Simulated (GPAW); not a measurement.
# S K ELNES/XANES of Na2S (Fm-3m) from DFT, part 2 of 3

How does the S K edge of Na2S (Fm-3m) move when the bonds are compressed or stretched?

GPAW 26.7.0; X-ray absorption from dipole matrix elements to empty bands, plane-wave PAW PBE.

So far. Step 2 (The field without a hole): The mesh shows a gap of 2.49 eV, so the hole is first treated in a charged cell, without the excited electron.

The database entry behind the starting cell differs from later determinations by our own check (about 0.15 % long), so it need not match the best structure at ambient conditions.

### Step 4. Spectrum with FCH, S atom 1

The holes are 6.5 Å apart. In GPAW the data set carries the hole's charge, so charge=0 means a charged cell and charge=-1 a neutral one. The excited electron is left out and a uniform background balances the charge. After the field has converged, empty bands are computed with the density fixed and the dipole matrix elements are summed.

The absorber has 8 Na at 2.83 Å (cubic, site symmetry m-3m).

File xas.py:

```python
import numpy as np
from ase import Atoms
from ase.parallel import parprint, paropen
from gpaw import GPAW, PW, FermiDirac, Mixer, MixerDif, setup_paths
from gpaw.test import gen
setup_paths.insert(0, '.')
gen('S', name='fch1s', xcname='PBE', corehole=(1, 0, 1), write_xml=True)
from gpaw.mpi import world
world.barrier()

atoms = Atoms('S4Na8',
    cell=[[0, 0, 6.547],
     [6.547, 0, 0],
     [0, 6.547, 0]],
    scaled_positions=[[0, 0, 0],
     [0, 0.5, 0.5],
     [0.5, 0.5, 0],
     [0.5, 0, 0.5],
     [0.75, 0.75, 0.75],
     [0.75, 0.25, 0.25],
     [0.25, 0.25, 0.75],
     [0.25, 0.75, 0.25],
     [0.25, 0.25, 0.25],
     [0.25, 0.75, 0.75],
     [0.75, 0.75, 0.25],
     [0.75, 0.25, 0.75]],
    pbc=True)
atoms.calc = calc = GPAW(legacy_gpaw=True, mode=PW(500), xc='PBE', setups={0: 'fch1s'},
    kpts={'size': (3, 3, 3), 'gamma': True}, occupations=FermiDirac(0.02),
    charge=0, mixer=Mixer(0.1, 5, 50), maxiter=150,
    convergence={'density': 0.0001}, txt='scf.txt')
energy = atoms.get_potential_energy() + calc.get_reference_energy()
ef = calc.get_fermi_level()
out = dict(energy=energy, fermi=ef, forces=atoms.get_forces().tolist())
parprint(f'all-electron energy {energy:.4f} eV, Fermi level {ef:.4f} eV')
ev = np.array([[calc.get_eigenvalues(k, s) for k in range(len(calc.get_ibz_k_points()))] for s in range(calc.get_number_of_spins())])
out['homo'], out['lumo'], out['counts'] = ev[ev < ef].max(), ev[ev > ef].min(), sorted(set((ev < ef).sum((0, 2)).tolist()))
out['filled'] = (ev[:, 0] < ef).sum(1).tolist()

from ase.units import Ha
from gpaw.xas import dipole_matrix_elements
nb = int(calc.get_number_of_electrons() / 2) + 169
top, nb = nb, nb + 8 + nb // 12
nscf = calc.fixed_density(kpts={'size': (3, 3, 3), 'gamma': True}, nbands=nb,
    convergence={'bands': top, 'eigenstates': 1e-5}, maxiter=60, txt='nscf.txt')
cell = atoms.cell.array
ops = [cell.T @ U.T @ np.linalg.inv(cell.T) for U in nscf.wfs.kd.symmetry.op_scc]
filled = [40]  # bands filled in the ground state, by spin
E = np.arange(-6, 34, 0.1)
fwhm = np.interp(E, [4, 25], [0.9, 3.5])
Y, X, zero, highest = 0, 0, 1e9, 1e9
for spin in range(nscf.get_number_of_spins()):
    wfs = nscf.wfs
    A = dipole_matrix_elements(wfs.setups[0])
    eps = np.zeros((wfs.kd.nibzkpts, nb))
    d = np.zeros((3, A.shape[1], wfs.kd.nibzkpts, nb), complex)
    for kpt in wfs.kpt_u:
        if kpt.s == spin and 0 in kpt.P_ani:
            eps[kpt.k] = kpt.eps_n * Ha
            d[:, :, kpt.k] = (kpt.weight * wfs.nspins / 2) ** 0.5 * np.inner(A, kpt.P_ani[0])
    world.sum(eps)
    world.sum(d)
    T = np.einsum('amkn,bmkn->abkn', d, d.conj()).real
    T = sum(np.einsum('ai,ijkn,bj->abkn', R, T, R) for R in ops) / len(ops)
    empty = np.ones_like(eps, bool) & (np.arange(nb) >= filled[spin])
    zero, highest = min(zero, eps[empty].min()), min(highest, eps[:, top - 1].min())
    lines = [(eps, T, empty)] if spin == 0 else lines + [(eps, T, empty)]
for eps, T, empty in lines:
    f = np.einsum('aakn->akn', T).reshape(3, -1)
    x = eps.ravel() - zero
    w = np.interp(x, E, fwhm) / 2.35482
    g = np.exp(-0.5 * ((E[:, None] - x) / w) ** 2) / (w * (2 * np.pi) ** 0.5)
    Y = Y + (f * empty.ravel()) @ g.T
    X = X + (f * ~empty.ravel()) @ g.T
out.update(E=E.round(2).tolist(), xas=Y.tolist(), xes=X.tolist(), zero=zero, valid=highest - zero, nk=len(eps), nb=nb)
for i in range(0, len(E), 10):
    parprint(f'{E[i]:7.2f}', *(f'{v:10.3e}' for v in Y[:, i]))
import json
with paropen('out.json', 'w') as f:
    json.dump(out, f)
```

Launch:

```console
$ OMP_NUM_THREADS=1 mpirun -n 2 gpaw python xas.py
```

Numbers of over 12 decimals in the logs are rounded to 6 here.

What it wrote:

```text
Input parameters:
  convergence: {density: 0.0001}
  kpts: {gamma: True,
         size: (3, 3, 3)}
  maxiter: 150
  mixer: {backend: pulay,
          beta: 0.1,
          method: separate,
          nmaxold: 5,
          weight: 50}
  mode: {ecut: 500.0,
         name: pw}
  occupations: {fixmagmom: False,
                name: fermi-dirac,
                width: 0.02}
  setups: {0: fch1s}
  xc: PBE

Initialize ...

[... PAW data sets ...]

Reference energy: -76285.217742  # eV

Spin-paired calculation

[... convergence settings ...]
Symmetries present (total): 48
  [... symmetry matrices ...]

27 k-points: 3 x 3 x 3 Monkhorst-Pack grid
4 k-points in the irreducible part of the Brillouin zone
       k-points in crystal coordinates                weights
   0:     0.00000000    0.00000000    0.00000000          1/27
   1:     0.33333333    0.00000000    0.00000000          6/27
   2:     0.33333333    0.33333333    0.00000000         12/27
   3:     0.33333333    0.33333333    0.33333333          8/27

Wave functions: Plane wave expansion
  Cutoff energy: 500.000 eV
  Number of coefficients (min, max): 7100, 7151
  Pulay-stress correction: 0.000000 eV/Ang^3 (de/decut=0.000000)
  Using FFTW library
  Wavefunction extrapolation:
    Improved wavefunction reuse through dual PAW basis

Occupation numbers: Fermi-Dirac:
  width: 0.0200  # eV

Eigensolver
   Davidson(niter=2)

Densities:
  Coarse grid: 35*35*35 grid
  Fine grid: 70*70*70 grid
  Total Charge: 1.000000

Density mixing:
  Method: separate
  Backend: pulay
  Linear mixing parameter: 0.1
  old densities: 5
  Width of damping distribution: 1.1
  Damping of long wavelength oscillations: 50

[... Hamiltonian set-up ...]
Number of atoms: 12
Number of atomic orbitals: 72
Number of bands in calculation: 52
Number of valence electrons: 80
Bands to converge: occupied

... initialized

Initializing position-dependent things.

Density initialized from atomic densities
Creating initial wave functions:
  52 bands from LCAO basis set

              Na      Na
            Na      Na

         S
              NS      Na
            Na      Na

                 S
       S

Atomic positions and initial magnetic moments

Positions:
   0 S      0.000000    0.000000    0.000000    ( 0.0000,  0.0000,  0.0000)
   1 S      3.273500    3.273500    0.000000    ( 0.0000,  0.0000,  0.0000)
   2 S      3.273500    0.000000    3.273500    ( 0.0000,  0.0000,  0.0000)
   3 S      0.000000    3.273500    3.273500    ( 0.0000,  0.0000,  0.0000)
   4 Na     4.910250    4.910250    4.910250    ( 0.0000,  0.0000,  0.0000)
   5 Na     1.636750    1.636750    4.910250    ( 0.0000,  0.0000,  0.0000)
   6 Na     1.636750    4.910250    1.636750    ( 0.0000,  0.0000,  0.0000)
   7 Na     4.910250    1.636750    1.636750    ( 0.0000,  0.0000,  0.0000)
   8 Na     1.636750    1.636750    1.636750    ( 0.0000,  0.0000,  0.0000)
   9 Na     4.910250    4.910250    1.636750    ( 0.0000,  0.0000,  0.0000)
  10 Na     4.910250    1.636750    4.910250    ( 0.0000,  0.0000,  0.0000)
  11 Na     1.636750    4.910250    4.910250    ( 0.0000,  0.0000,  0.0000)

Unit cell:
           periodic     x           y           z      points  spacing
  1. axis:    yes    0.000000    0.000000    6.547000    35     0.1871
  2. axis:    yes    6.547000    0.000000    0.000000    35     0.1871
  3. axis:    yes    0.000000    6.547000    0.000000    35     0.1871

  Lengths:   6.547000   6.547000   6.547000
  Angles:   90.000000  90.000000  90.000000

Effective grid spacing dv^(1/3) = 0.1871

iter:   1   -56.826910
iter:   2   -55.946322   -1.65  -1.16
iter:   3   -54.422549   -1.65  -1.22
iter:   4   -54.388956   -2.62  -1.46
iter:   5   -54.421836c  -2.71  -1.62
iter:   6   -54.415808c  -3.53  -2.45
iter:   7   -54.412873c  -3.82  -2.65
iter:   8   -54.411362c  -4.15  -2.60
iter:   9   -54.411284c  -4.66  -2.94
iter:  10   -54.411272c  -5.57  -3.51
iter:  11   -54.411268c  -6.50  -3.63
iter:  12   -54.411268c  -6.69  -3.85
iter:  13   -54.411270c  -7.79c -4.02c

Converged after 13 iterations.

Dipole moment: (-0.000000, -0.000000, -0.000000) |e|*Ang

Energy contributions relative to reference atoms: (reference = -76285.217742)

Kinetic:        +45.411341
Potential:      -55.445256
External:        +0.000000
XC:             -44.106054
Entropy (-ST):   -0.000000
Local:           -0.271301
SIC:             +0.000000
--------------------------
Free energy:    -54.411270
Extrapolated:   -54.411270

Showing only first 2 kpts
 Kpt  Band  Eigenvalues  Occupancy
  0    38      0.51541    2.00000
  0    39      0.51541    2.00000
  0    40      2.66588    0.00000
  0    41      4.20665    0.00000

  1    38      0.43333    2.00000
  1    39      0.43333    2.00000
  1    40      3.54781    0.00000
[...]
Fermi level: 1.03991

Gap: 2.136 eV
Transition (v -> c):
  (s=0, k=2, n=39, [0.33, 0.33, 0.00]) -> (s=0, k=0, n=40, [0.00, 0.00, 0.00])
Direct/indirect transitions are different
Direct gap: 2.150 eV
Transition at: (s=0, k=0, n=39, [0.00, 0.00, 0.00])

Forces in eV/Ang:
  0 S     0.00000    0.00000    0.00000
  1 S     0.00000    0.00000    0.00000
  2 S     0.00000    0.00000    0.00000
  3 S     0.00000    0.00000    0.00000
  4 Na   -0.26953   -0.26953   -0.26953
  5 Na    0.26953    0.26953   -0.26953
  6 Na    0.26953   -0.26953    0.26953
  7 Na   -0.26953    0.26953    0.26953
  8 Na    0.26953    0.26953    0.26953
  9 Na   -0.26953   -0.26953    0.26953
 10 Na   -0.26953    0.26953   -0.26953
 11 Na    0.26953   -0.26953   -0.26953
Scalar-relativistic atomic PBE calculation for S (Sulfur, Z=16)
Core hole in 1s state (1s occupation: 1.0)
450 radial gridpoints.
|------------------------------------------------|
|------------------------------------------------|
[... the atom generator's iteration count ...]

Energy contributions:
-------------------------
Kinetic:     +308.185547
XC:           -20.950884
Potential:   -594.586668
-------------------------
Total:       -307.352006

state      eigenvalue         ekin         rmax
-----------------------------------------------
1s^1.0 :   -94.934283   126.064227        0.062
2s^2.0 :    -9.388817    20.721762        0.372
2p^6.0 :    -7.534702    20.423216        0.303
3s^2.0 :    -1.143740     3.483173        1.293
3p^4.0 :    -0.718992     2.793039        1.390
-----------------------------------------------
(units: Bohr and Hartree)

Generating PAW setup
Kinetic energy of the core from tauc = 290.824512
Cutoffs:
rc(s)=1.840
rc(p)=1.850
rc(d)=1.700
rc(vbar)=1.720
rc(comp)=1.430
rc(nct)=1.850

Kinetic energy of the core states: 290.047046
Charge: 1.0
Core electrons: 9.0
Valence electrons: 6.0
Pseudo-core charge: 0.024184
Shape function alpha=4.890
Pseudo-electron charge 6.375793
state    eigenvalue         norm
--------------------------------
3s(2) :    -1.143740     1.241181
*s    :    -0.143740
3p(4) :    -0.718992     0.967312
*p    :     0.281008
*d    :     0.000000
--------------------------------

Diagonalizing with gridspacing h=0.050

state   all-electron     PAW
-------------------------------
3s:      -1.143740    -1.144551
3p:      -0.718992    -0.719674
*d:                   -0.150764
*f:                   -0.016520
-------------------------------
all-electron energy -76339.6290 eV, Fermi level 1.0399 eV
[...]
31.00  2.638e-06  2.638e-06  2.638e-06
  32.00  2.596e-06  2.596e-06  2.596e-06
  33.00  2.518e-06  2.518e-06  2.518e-06
```

The job ended after 1.8 min (2 MPI ranks of Arm Neoverse V1, shared host; peak memory 0.45 GiB).

The S K spectrum, S atom 1, full core hole (charged cell) (energy from the lowest empty level; intensity scaled to a mean of 1 over the first 20 eV):

| E (eV) | intensity |
| --- | --- |
| -2.0 | 0.00 |
| -1.5 | 0.00 |
| -1.0 | 0.00 |
| -0.5 | 0.00 |
| 0.0 | 0.01 |
| 0.5 | 0.07 |
| 1.0 | 0.22 |
| 1.5 | 0.44 |
| 2.0 | 0.72 |
| 2.5 | 1.03 |
| 3.0 | 0.80 |
| 3.5 | 1.24 |
| 4.0 | 1.95 |
| 4.5 | 2.03 |
| 5.0 | 1.85 |
| 5.5 | 1.27 |
| 6.0 | 0.58 |
| 6.5 | 0.35 |
| 7.0 | 0.45 |
| 7.5 | 0.58 |
| 8.0 | 0.61 |
| 8.5 | 0.71 |
| 9.0 | 0.99 |
| 9.5 | 1.30 |
| 10.0 | 1.53 |
| 10.5 | 1.64 |
| 11.0 | 1.62 |
| 11.5 | 1.42 |
| 12.0 | 1.10 |
| 12.5 | 0.87 |
| 13.0 | 0.87 |
| 13.5 | 1.03 |
| 14.0 | 1.19 |
| 14.5 | 1.22 |
| 15.0 | 1.13 |
| 15.5 | 1.04 |
| 16.0 | 1.00 |
| 16.5 | 0.99 |
| 17.0 | 0.99 |
| 17.5 | 0.98 |
| 18.0 | 0.95 |
| 18.5 | 0.92 |
| 19.0 | 0.89 |
| 19.5 | 0.87 |
| 20.0 | 0.85 |
| 20.5 | 0.83 |
| 21.0 | 0.79 |
| 21.5 | 0.74 |
| 22.0 | 0.68 |
| 22.5 | 0.62 |
| 23.0 | 0.56 |
| 23.5 | 0.51 |
| 24.0 | 0.46 |
| 24.5 | 0.43 |
| 25.0 | 0.42 |
| 25.5 | 0.44 |
| 26.0 | 0.49 |
| 26.5 | 0.56 |
| 27.0 | 0.65 |
| 27.5 | 0.74 |
| 28.0 | 0.83 |
| 28.5 | 0.91 |
| 29.0 | 0.97 |
| 29.5 | 1.02 |
| 30.0 | 1.05 |
| 30.5 | 1.06 |
| 31.0 | 1.07 |
| 31.5 | 1.06 |
| 32.0 | 1.05 |

Main maxima below 24 eV (height): 2.5 eV (1.03), 4.3 eV (2.06), 10.7 eV (1.65) and 14.3 eV (1.22). A K edge sees empty p states on the absorber.

The hole costs E(hole) − E(ground) = 2479.70 eV, and the lowest empty level of the hole cell on the spectrum's mesh lies at 2.67 eV, which puts the zero at 2482.37 eV. One term is added: -16.94 eV, since the hole is spin-paired here and a spin-polarised one costs that much less in the free atom (computed apart). The photon energy is then 2465.43 eV. The functional and the charged cell's background leave an error of a few eV in such absolute values.

### Step 5. Reference energy of the supercell

The cell changes for the next run, so it gets a reference energy of its own.

The cell differs from the one that the last finished run ended in (a 6.547 → 6.344 Å, b 6.547 → 6.344 Å, c 6.547 → 6.344 Å).

File scf.py:

```python
import numpy as np
from ase import Atoms
from ase.parallel import parprint, paropen
from gpaw import GPAW, PW, FermiDirac, Mixer, MixerDif, setup_paths
from gpaw.test import gen
setup_paths.insert(0, '.')
gen('S', name='nch1s', xcname='PBE', corehole=(1, 0, 0), write_xml=True)
from gpaw.mpi import world
world.barrier()

atoms = Atoms('S4Na8',
    cell=[[0, 0, 6.34438415],
     [6.34438415, 0, 0],
     [0, 6.34438415, 0]],
    scaled_positions=[[0, 0, 0],
     [0, 0.5, 0.5],
     [0.5, 0.5, 0],
     [0.5, 0, 0.5],
     [0.75, 0.75, 0.75],
     [0.75, 0.25, 0.25],
     [0.25, 0.25, 0.75],
     [0.25, 0.75, 0.25],
     [0.25, 0.25, 0.25],
     [0.25, 0.75, 0.75],
     [0.75, 0.75, 0.25],
     [0.75, 0.25, 0.75]],
    pbc=True)
atoms.calc = calc = GPAW(legacy_gpaw=True, mode=PW(500), xc='PBE', setups={0: 'nch1s'},
    kpts={'size': (3, 3, 3), 'gamma': True}, occupations=FermiDirac(0.02),
    charge=0, mixer=Mixer(0.1, 5, 50), maxiter=150,
    convergence={'density': 0.0001}, txt='scf.txt')
energy = atoms.get_potential_energy() + calc.get_reference_energy()
ef = calc.get_fermi_level()
out = dict(energy=energy, fermi=ef, forces=atoms.get_forces().tolist())
parprint(f'all-electron energy {energy:.4f} eV, Fermi level {ef:.4f} eV')
ev = np.array([[calc.get_eigenvalues(k, s) for k in range(len(calc.get_ibz_k_points()))] for s in range(calc.get_number_of_spins())])
out['homo'], out['lumo'], out['counts'] = ev[ev < ef].max(), ev[ev > ef].min(), sorted(set((ev < ef).sum((0, 2)).tolist()))
out['filled'] = (ev[:, 0] < ef).sum(1).tolist()
import json
with paropen('out.json', 'w') as f:
    json.dump(out, f)
```

Launch:

```console
$ OMP_NUM_THREADS=1 mpirun -n 2 gpaw python scf.py
```

What it wrote:

```text
Input parameters:
  convergence: {density: 0.0001}
  kpts: {gamma: True,
         size: (3, 3, 3)}
  maxiter: 150
  mixer: {backend: pulay,
          beta: 0.1,
          method: separate,
          nmaxold: 5,
          weight: 50}
  mode: {ecut: 500.0,
         name: pw}
  occupations: {fixmagmom: False,
                name: fermi-dirac,
                width: 0.02}
  setups: {0: nch1s}
  xc: PBE

Initialize ...

[...]
--------------------------------
3s(2) :    -0.634076     1.192540
*s    :     0.365924
3p(4) :    -0.257545     0.999977
*p    :     0.742455
*d    :     0.000000
--------------------------------

Diagonalizing with gridspacing h=0.050

state   all-electron     PAW
-------------------------------
3s:      -0.634076    -0.634693
3p:      -0.257545    -0.257957
*d:                    0.042231
*f:                    0.074234
-------------------------------
all-electron energy -78819.0416 eV, Fermi level 1.2733 eV
[key lines of the parts left out:]
Converged after 12 iterations.
Dipole moment: (0.000000, 0.000000, 0.000000) |e|*Ang
Free energy:    -39.677680
Fermi level: 1.27334
```

Elapsed: 20 s, on 2 MPI ranks; peak memory 0.28 GiB; 39 s of CPU time.

Reference energy: -78819.042 eV with the cores included.

### Step 6. Spectrum with FCH, S atom 1

Shorter bonds are expected to push antibonding states and scattering resonances up, and longer ones down; the cell is scaled to test that.

Changed against the first core-hole run: volume scale from 1 to 0.91.

xas.py, as its differences from that of step 4:

```diff
@@ -11,5 +11,5 @@
 atoms = Atoms('S4Na8',
-    cell=[[0, 0, 6.547],
-     [6.547, 0, 0],
-     [0, 6.547, 0]],
+    cell=[[0, 0, 6.34438415],
+     [6.34438415, 0, 0],
+     [0, 6.34438415, 0]],
     scaled_positions=[[0, 0, 0],
@@ -41,3 +41,3 @@
 from gpaw.xas import dipole_matrix_elements
-nb = int(calc.get_number_of_electrons() / 2) + 169
+nb = int(calc.get_number_of_electrons() / 2) + 154
 top, nb = nb, nb + 8 + nb // 12
```

Launch:

```console
$ OMP_NUM_THREADS=1 mpirun -n 2 gpaw python xas.py
```

What it wrote:

```text
Input parameters:
  convergence: {density: 0.0001}
  kpts: {gamma: True,
         size: (3, 3, 3)}
  maxiter: 150
  mixer: {backend: pulay,
          beta: 0.1,
          method: separate,
          nmaxold: 5,
          weight: 50}
  mode: {ecut: 500.0,
         name: pw}
  occupations: {fixmagmom: False,
                name: fermi-dirac,
                width: 0.02}
  setups: {0: fch1s}
  xc: PBE

Initialize ...

[...]
*p    :     0.281008
*d    :     0.000000
--------------------------------

Diagonalizing with gridspacing h=0.050

state   all-electron     PAW
-------------------------------
3s:      -1.143740    -1.144551
3p:      -0.718992    -0.719674
*d:                   -0.150764
*f:                   -0.016520
-------------------------------
all-electron energy -76339.8348 eV, Fermi level 1.6026 eV
[...]
32.00  2.503e-06  2.503e-06  2.503e-06
  33.00  2.613e-06  2.613e-06  2.613e-06
[key lines of the parts left out:]
Converged after 16 iterations.
Dipole moment: (0.000000, -0.000000, 0.000000) |e|*Ang
Free energy:    -54.617085
Fermi level: 1.60263
```

Elapsed: 98 s, on 2 MPI ranks; peak memory 0.43 GiB; 3.3 min of CPU time.

| E (eV) | first run | this run |
| --- | --- | --- |
| -2.0 | 0.00 | 0.00 |
| -1.0 | 0.00 | 0.00 |
| 0.0 | 0.01 | 0.01 |
| 1.0 | 0.22 | 0.23 |
| 2.0 | 0.72 | 0.72 |
| 3.0 | 0.80 | 0.72 |
| 4.0 | 1.95 | 1.66 |
| 5.0 | 1.85 | 1.88 |
| 6.0 | 0.58 | 0.90 |
| 7.0 | 0.45 | 0.35 |
| 8.0 | 0.61 | 0.58 |
| 9.0 | 0.99 | 0.81 |
| 10.0 | 1.53 | 1.38 |
| 11.0 | 1.62 | 1.58 |
| 12.0 | 1.10 | 1.42 |
| 13.0 | 0.87 | 0.84 |
| 14.0 | 1.19 | 0.97 |
| 15.0 | 1.13 | 1.21 |
| 16.0 | 1.00 | 1.06 |
| 17.0 | 0.99 | 1.01 |
| 18.0 | 0.95 | 1.04 |
| 19.0 | 0.89 | 1.01 |
| 20.0 | 0.85 | 0.93 |
| 21.0 | 0.79 | 0.87 |
| 22.0 | 0.68 | 0.80 |
| 23.0 | 0.56 | 0.69 |
| 24.0 | 0.46 | 0.57 |
| 25.0 | 0.42 | 0.45 |
| 26.0 | 0.49 | 0.39 |
| 27.0 | 0.65 | 0.41 |
| 28.0 | 0.83 | 0.51 |
| 29.0 | 0.97 | 0.65 |
| 30.0 | 1.05 | 0.79 |
| 31.0 | 1.07 | 0.91 |
| 32.0 | 1.05 | 0.99 |

The scaled spectrum changes by 14 % r.m.s. A shift of +0.2 eV leaves 9 %. The highest intensity below 16 eV goes from 4.3 eV (2.06) to 4.5 eV (1.96).

The photon energy of the zero moves by +0.23 eV.

### Step 7. Supercell without a hole, the energy reference

The cell changes for the next run, so it gets a reference energy of its own.

The cell differs from the one that the last finished run ended in (a 6.344 → 6.481 Å, b 6.344 → 6.481 Å, c 6.344 → 6.481 Å).

scf.py, as its differences from that of step 5:

```diff
@@ -11,5 +11,5 @@
 atoms = Atoms('S4Na8',
-    cell=[[0, 0, 6.34438415],
-     [6.34438415, 0, 0],
-     [0, 6.34438415, 0]],
+    cell=[[0, 0, 6.48086417],
+     [6.48086417, 0, 0],
+     [0, 6.48086417, 0]],
     scaled_positions=[[0, 0, 0],
```

Launch:

```console
$ OMP_NUM_THREADS=1 mpirun -n 2 gpaw python scf.py
```

What it wrote:

```text
Input parameters:
  convergence: {density: 0.0001}
  kpts: {gamma: True,
         size: (3, 3, 3)}
  maxiter: 150
  mixer: {backend: pulay,
          beta: 0.1,
          method: separate,
          nmaxold: 5,
          weight: 50}
  mode: {ecut: 500.0,
         name: pw}
  occupations: {fixmagmom: False,
                name: fermi-dirac,
                width: 0.02}
  setups: {0: nch1s}
  xc: PBE

Initialize ...

[...]
--------------------------------
3s(2) :    -0.634076     1.192540
*s    :     0.365924
3p(4) :    -0.257545     0.999977
*p    :     0.742455
*d    :     0.000000
--------------------------------

Diagonalizing with gridspacing h=0.050

state   all-electron     PAW
-------------------------------
3s:      -0.634076    -0.634693
3p:      -0.257545    -0.257957
*d:                    0.042231
*f:                    0.074234
-------------------------------
all-electron energy -78819.2911 eV, Fermi level 0.8720 eV
[key lines of the parts left out:]
Converged after 12 iterations.
Dipole moment: (-0.000000, -0.000000, 0.000000) |e|*Ang
Free energy:    -39.927241
Fermi level: 0.87200
```

It took 20 s on 2 MPI ranks; peak memory 0.29 GiB; 40 s of CPU time.

Reference energy: -78819.291 eV with the cores included.

[end of part 2 of 3]

[Banner, clock and machine lines of the logs are left out without a mark of their own.]

[Logs are printed without paths, hosts, clocks, repeated set-up lines and the standing remarks that a program may print on its own settings, such as how far it seeks lower states.]

[Hosts, paths, dates, database ids (printed as entryN), source tags and the programs' standing remarks are cut or masked in the printed files.]

[Lists of maxima count a maximum above −3 eV only where it reaches 4 % of the highest in the window and stands out from its surroundings by 2 % of it (1.5 % where it reaches 55 %); shoulders and weaker maxima are passed over, and of the rest the first, up to two pre-edge ones and the few strongest are named.]
